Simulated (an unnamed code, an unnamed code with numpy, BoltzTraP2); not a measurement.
## SnSe2: Seebeck coefficient, 300 K against p-type doping, fitted and tested on a withheld row

System: SnSe2, 1 Sn and 2 Se in the cell, space group P-3m1. Cell as run: a = 3.872, b = 3.872, c = 7.012 Å, angles 90.0, 90.0, 120.0°, 3 atoms. From the study “Band extrema and thermoelectric coefficients of SnSe2”.

Method: DFT PBE, scalar-relativistic, plane waves, PAW (unnamed code). Settings shared by all rows: cutoff 420 eV. Semilocal functionals usually give gaps that are too small, and light masses that are too light along with them. Spin–orbit coupling is left out, which can shift and split bands of the heavier elements. If the crystal is layered, the relaxed spacing and all that follows from it lack the dispersion forces that bind the layers.

Boltzmann transport in rigid bands with a constant relaxation time, without phonon drag. Mean of the diagonal.

The table, with one value held back:

| p-type doping (cm⁻³) | Seebeck coefficient, 300 K (μV/K) |
| --- | --- |
| 1.000e17 | 856.9 |
| 1.000e18 | 658.6 |
| 3.000e18 | 564.0 |
| 1.000e19 | 460.6 |
| 3.000e19 | ? |
| 1.000e20 | 266.1 |
| 3.000e20 | 179.0 |
| 1.000e21 | 95.4 |

Fit the rows given and predict the Seebeck coefficient, 300 K at p-type doping = 3.000e19 cm⁻³.

**Law.** For a non-degenerate semiconductor the Seebeck coefficient moves by (k/e) ln 10 = 198 μV/K for each decade of carriers, a straight line in log10 n. Only rows with |S| over 200 μV/K (a picked bound, near the onset of degeneracy) and past any maximum of |S| are used. In symbols, S = c0 + c1 log10 n, with Seebeck coefficient, 300 K in μV/K.

**Fit.** Least squares on 5 rows: the means are 18.4954 for log10 n and 561.24 for the value; the sums about the means are Sxx = 5.00042 and Sxy = -985.263. So c1 = Sxy/Sxx = -197.036 and c0 = 561.24 − c1 × 18.4954 = 4205.5.

| p-type doping (cm⁻³) | log10 n | computed | fit | computed − fit |
| --- | --- | --- | --- | --- |
| 1.000e17 | 17 | 856.9 | 855.89 | 1.01 |
| 1.000e18 | 18 | 658.6 | 658.85 | -0.25 |
| 3.000e18 | 18.477 | 564.0 | 564.87 | -0.87 |
| 1.000e19 | 19 | 460.6 | 461.82 | -1.22 |
| 1.000e20 | 20 | 266.1 | 264.78 | 1.32 |

The slope is -197 μV/K a decade, 99 % of the non-degenerate 198.

**Prediction.** At p-type doping = 3.000e19 cm⁻³, log10 n = 19.477, so the law predicts 367.83 μV/K. The computed value is 366.8 μV/K, 1.03 below the prediction (0.3 % of it). The row lies between fitted rows, so this is an interpolation. The miss is about equal to the rms residual of the fit, 1.01.

Measured cost of this study's runs, whether or not they are used above (unnamed code, PBE, SnSe2, 3 atoms, cutoff 420 eV), all on 2 threads of Intel Xeon Platinum 8375C at 2.90GHz (Ice Lake), shared host:

| run | k-mesh | dense mesh | runs | wall time |
| --- | --- | --- | --- | --- |
| SCF | 6×6×4 | – | 1 | 1.4 s |
| cell relaxation | 6×6×4 | – | 1 | 12 s |
| cell relaxation | 9×9×4 | – | 2 | 21 s each |
| SCF, dense-mesh levels and bands, from a saved state | 9×9×4 | 18×18×8 | 1 | 11 s |
| SCF and states at listed k-points, from a saved state | 9×9×4 | – | 3 | 2.5 to 9.2 s each |

[Hosts, paths, dates, database ids (printed as entryN), source tags and the programs' standing remarks are cut or masked in the printed files.]
